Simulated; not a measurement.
# The substitutional impurity O_Cl in Cs2CeCl6 (P-3m1) at charge 0, part 3 of 3

Aim: the structure, spin and electronic states of O_Cl in Cs2CeCl6 (P-3m1) with charge 0. The model is a cell of 54 host atoms with 1 Cl taken out and 1 O put in.

Plane-wave PAW DFT, PBEsol+U (5 eV) and PBE0; relaxation and single points of a defect supercell.

So far. Step 3 (Levels and charges at this geometry): Under PBEsol+U (5 eV) at one point at (¼, ¼, ¼), the highest filled state is spin down, spread over 8 of 54 atoms, and the lowest empty one, 0.05 eV above it, is spin down, spread over 5 of 54 atoms. Step 4 (Single point, PBE0): Under PBE0 at the zone centre alone, the highest filled state is spin down, spread over 30 of 54 atoms, and the lowest empty one, 1.69 eV above it, is spin down, spread over 3 of 54 atoms.

In doubt: a part-filled 4f shell, where there is one, can sit in one of many states, so energies may not be the lowest and differences between runs may mislead; derivatives with an open 4f shell can jump between states, which bears on forces and vibrations.

## Step 5: A twin run

Level of this step: plane-wave DFT; single point of a neutral supercell on the structure of a PBEsol+U run, settings changed; PAW set soft_1.

The same structure is run with another model, to see what that does to the forces and levels; the change is named below.

Contents of q0_M1.relax.try0/input.yaml:

```yaml
crystal:
  lattice:
    - [11.14295286, 6.43338689, 0.0]
    - [-11.1429529, 6.4333868, 0.0]
    - [0.0, 0.0, 12.03139543]
  atoms:
    - { symbol: Cs, position: [0.000533, 0.667646, 0.133173] }
    - { symbol: Cs, position: [0.333308, 0.334066, 0.133331] }
[... 3 atom lines left out ...]
    - { symbol: Cs, position: [0.666953, 0.658659, 0.366668] }
[... 5 atom lines left out ...]
    - { symbol: Cl, position: [0.840677, 0.504826, 0.374772] }
[... 4 atom lines left out ...]
    - { symbol: Cl, position: [0.493236, 0.33173, 0.375525] }
[... 10 atom lines left out ...]
    - { symbol: Cs, position: [-0.001603, 0.661267, 0.627138] }
    - { symbol: Cs, position: [0.334843, 0.329747, 0.627251] }
[... 3 atom lines left out ...]
    - { symbol: Cs, position: [0.666848, 0.670533, 0.87156] }
[... 2 atom lines left out ...]
    - { symbol: Ce, position: [0.66712, 0.340533, 0.505635] }
[... 2 atom lines left out ...]
    - { symbol: Cl, position: [0.834468, 0.505099, 0.877633] }
[... 4 atom lines left out ...]
    - { symbol: Cl, position: [0.499166, 0.337416, 0.877614] }
[... 3 atom lines left out ...]
    - { symbol: Cl, position: [0.827579, 0.821328, 0.617007] }
[... 2 atom lines left out ...]
    - { symbol: O, position: [0.668028, 0.462662, 0.589495] }
[... 1 atom line left out ...]
    - { symbol: Cl, position: [0.506232, 0.660775, 0.616867] }
    - { symbol: Cl, position: [0.843507, 0.336945, 0.622981] }
  host:
    repeats: [1, 1, 2]
    atoms:
      - { symbol: Cs, position: [0.0, 0.666667, 0.264066] }
      - { symbol: Cs, position: [0.333333, 0.333333, 0.264066] }
      # ... 25 more atoms of the perfect host
  symmetry: { detect: false }
basis:
  ecutwfc: 420
  xc_grid: 2
hamiltonian:
  xc: r2scan
  hubbard:
    sites: [{ species: Ce, l: f, u_eff: 5.0 }]
    projectors: ortho-atomic
  pseudopotentials: { kind: paw, paw: { folder: soft_1 } }
kpoints:
  mp_grid: { grid: [1, 1, 1] }
magnetization:
  spin_polarized: true
  initial_magnetization: 1
  spin_locking: { lock_magnetization: hard }
scf:
  occupations: { method: gaussian, width: 0.025 }
  max_iter: 80
output:
  forces: true
  charged_corrections:
    epsilon: [3.27, 3.27, 3.08]
    static_epsilon: [9.02, 9.02, 7.33]
    defect_position: [0.666667, 0.502577, 0.619718]
  eigenvalues: true
```

Started as:

```sh
$ dft run input.yaml --threads 8 --pin off --max-ram 17899MiB --backend cpu --events-out ev --progress --plain --runs-dir out
```

Numbers of over 12 decimals in the logs are rounded to 6 here.

The program printed:

```text
[...]
Warning: basis.ecutwfc = 420 eV is below the records' recommended 500 eV, and the density's cutoff is lower with it unless basis.ecutrho_ratio is high enough to keep the records' density cutoff: compare with a run at a higher cutoff
Warning: where an SCF of this run starts from atoms to list the orders of its open shells, Ce (sites 6, 7, 8, 33, 34, 35, from 0) starts with 0.96 μB on its 4f shell, in the place of the 0.02 μB that the deck gives it: an open f shell starts with all that it [...]
Warning: This run holds its total moment fixed (magnetization.spin_locking.lock_magnetization: hard) and mixes its density by anderson or broyden (scf.mixing.algorithm, typed or taken by auto). [...]
[...]
Crystal: 54 atoms, lattice volume = 1724.988 Å³
Basis set: ecut = 420 eV, 33845 PW (Γ), exchange–correlation on 180×180×162 points (8 copies of the dense FFT grid, shifted against one another)
Bands: 270, of which v1, the nominal top of the filled ones, is band 216 counted from 1 (215 counted from 0)
Symmetry: 1 space group operations
k-points: 1
[...]
Starting moments: Σ|m| = 1 μB on 54 of 54 sites
[...]
SCF iter   1: F=—  HF=-146388.258423 eV  |F-HF|=—  |Δ(HF+E_count)|=         —  Δρ=2.54e-2 (↑2.54e-2 ↓2.47e-2)  dr2=6.01e1  dr2_τ=3.24e-1  dr2_m=3.84e0  M=1.000 μB ∫|m|=2.820 μB  β_m=0.35  ethr=3.10e-3  ⟨swp⟩=6.0  Hψ=2128  notcnv=0  defer=2
[...]
SCF iter  21: F=-146374.295409 eV  HF=-146374.295409 eV  |F-HF|=5.08e-8  |Δ(HF+E_count)|=   5.91e-9  Δρ=8.13e-7 (↑8.05e-7 ↓8.13e-7)  dr2=6.41e-8  dr2_τ=1.22e-10  dr2_m=2.12e-10  M=1.000 μB ∫|m|=1.131 μB  ethr=1.44e-11  ⟨swp⟩=11.0  Hψ=2357  notcnv=0
SCF 1 converged in 21 iterations: F = -146374.295409 eV  dr2 = 6.41e-8
[...]
SCF converged after 21 iterations
Magnetization: 1.0000 μB (216.0000 up, 215.0000 down)
Absolute magnetization: 1.1404 μB (∫|ρ↑−ρ↓|, with the PAW one-centre terms)
[...]
Per-site moments (μB) at R_I (Å): [(0.000215561, 1.473484), (0.000211086, 1.475120), (0.000544952, 1.511222), [... 51 left out ...]
Free energy (F): -146374.295409 eV
[...]
Internal energy: -146374.295409 eV  (E = F + TS)
E sigma→0 (E₀):  -146374.295409 eV
Fermi energy:    2.157857 (↑ 3.164738, ↓ 2.157823) eV
[...]
--- Forces (eV/Å), atoms counted from 1 ---
  atom   1  Cs    -0.00140915     0.00960645     0.00448976
  atom   2  Cs    -0.00892225    -0.00409147     0.00403704
  [... 3 atoms left out ...]
  atom   6  Cs    -0.03630768     0.02095411    -0.03148597
  [... 5 atoms left out ...]
  atom  12  Cl    -0.01936806    -0.00194103     0.00703979
  [... 4 atoms left out ...]
  atom  17  Cl    -0.00678229     0.01728160     0.00457855
  [... 10 atoms left out ...]
  atom  28  Cs    -0.00434575     0.03127403     0.04195829
  atom  29  Cs    -0.02717392    -0.00972792     0.04248105
  [... 3 atoms left out ...]
  atom  33  Cs     0.00805818    -0.00476689    -0.03244127
  [... 2 atoms left out ...]
  atom  36  Ce     0.44012345    -0.25927270    -0.27806815
  [... 11 atoms left out ...]
  atom  48  Cl     0.01193157    -0.15477239     0.11911764
  [... 2 atoms left out ...]
  atom  51  O     -0.42851609     0.24776384     0.32236880
  [... 1 atom left out ...]
  atom  53  Cl     0.13999445     0.06600596     0.11860494
  [... 1 atom left out ...]
  max |Σ_I F_I| component: 4.89e-3 eV/Å
--- Band table (eV) ---
[...]
Occupation matrices written to <dir>
```

The job ended after 52 s (8 threads of Arm Neoverse V2, shared host; peak memory 3.5 GiB; 6.6 min of CPU time).

The change under test: scf.occupations.method = "gaussian" (was "fixed"), scf.occupations.width = 0.025, hamiltonian.xc = "r2scan" (was "pbesol") and crystal.symmetry = {"detect": false}. Keys that steer the run, such as step limits, occupations and the start, can differ too, as the input shows.

With another functional, other potentials or another cell content the total energies don't compare. The largest force component is 0.440 eV/Å, against 0.011 at the end of the first run.

## Step 6: Results

| Quantity | Value |
| --- | --- |
| charge | 0 |
| total moment | 1.00 μB, locked in the input |
| energy gained in the first finished relaxation of this state as set up | 1.23 eV, from the randomly displaced start |
| largest displacement from the ideal sites (PBEsol+U (5 eV)) | 0.63 Å |
| neighbours of O51 (PBEsol+U (5 eV)) | Ce 1.86, Cl 3.27, Cl 3.28, Cl 3.40, Cl 3.40, Cs 3.69, Cs 3.73 Å |
| move of O51 off its site | 0.63 Å |
| highest filled state at the first k-point (PBEsol+U (5 eV), one point at (¼, ¼, ¼)) | spin down, spread over 8 of 54 atoms |
| lowest empty state at the first k-point (PBEsol+U (5 eV), one point at (¼, ¼, ¼)) | 0.05 eV above it, spin down, spread over 5 of 54 atoms |
| largest moment in an atom's sphere (PBEsol+U (5 eV), one point at (¼, ¼, ¼)) | 0.29 μB on O51, 0.6 Å from the centre |
| largest contact hyperfine coupling (PBEsol+U (5 eV), one point at (¼, ¼, ¼)) | 1.4 MHz (35Cl, Cl11) |
| highest filled state at the first k-point (PBE0, zone centre alone) | spin down, spread over 30 of 54 atoms |
| lowest empty state at the first k-point (PBE0, zone centre alone) | 1.69 eV above it, spin down, spread over 3 of 54 atoms |
| largest moment in an atom's sphere (PBE0, zone centre alone) | 0.53 μB on O51, 0.6 Å from the centre |

What this shows: At charge 0 the cell relaxes by 1.23 eV from its start (a figure that depends in part on that start) in its first finished relaxation; after the last one (PBEsol+U (5 eV)) atoms stand up to 0.63 Å from the ideal sites; at the first k-point (PBEsol+U (5 eV), one point at (¼, ¼, ¼)) the highest filled state is spread over 8 of 54 atoms and the lowest empty one lies 0.05 eV above it. The energy fell by 1.229 eV from the randomly displaced start; against the sites as typed, O51 ends farthest off, by 0.63 Å, once the mean shift is taken out. O51 ends 0.64 Å from where it was put, so the defect's name tells the start alone. Limits (PBEsol+U (5 eV) results): one k-point off the zone centre stands for the whole zone; gap and trapping depend on the U chosen (Ce f 5.0 eV); spin–orbit coupling, which can matter with heavy atoms, is left out.

[Logs are printed without paths, hosts, clocks, repeated set-up lines and the standing remarks that a program may print on its own settings, such as how far it seeks lower states.]

[Hosts, paths, dates, database ids (printed as entryN), source tags and the programs' standing remarks are cut or masked in the printed files.]

[A defect's name tells the site on which it was built; relaxed atoms can leave that site.]

[For some hosts the program warned that the k-mesh of the response run may be too coarse for force constants and the static dielectric constant; such warnings are not shown here.]
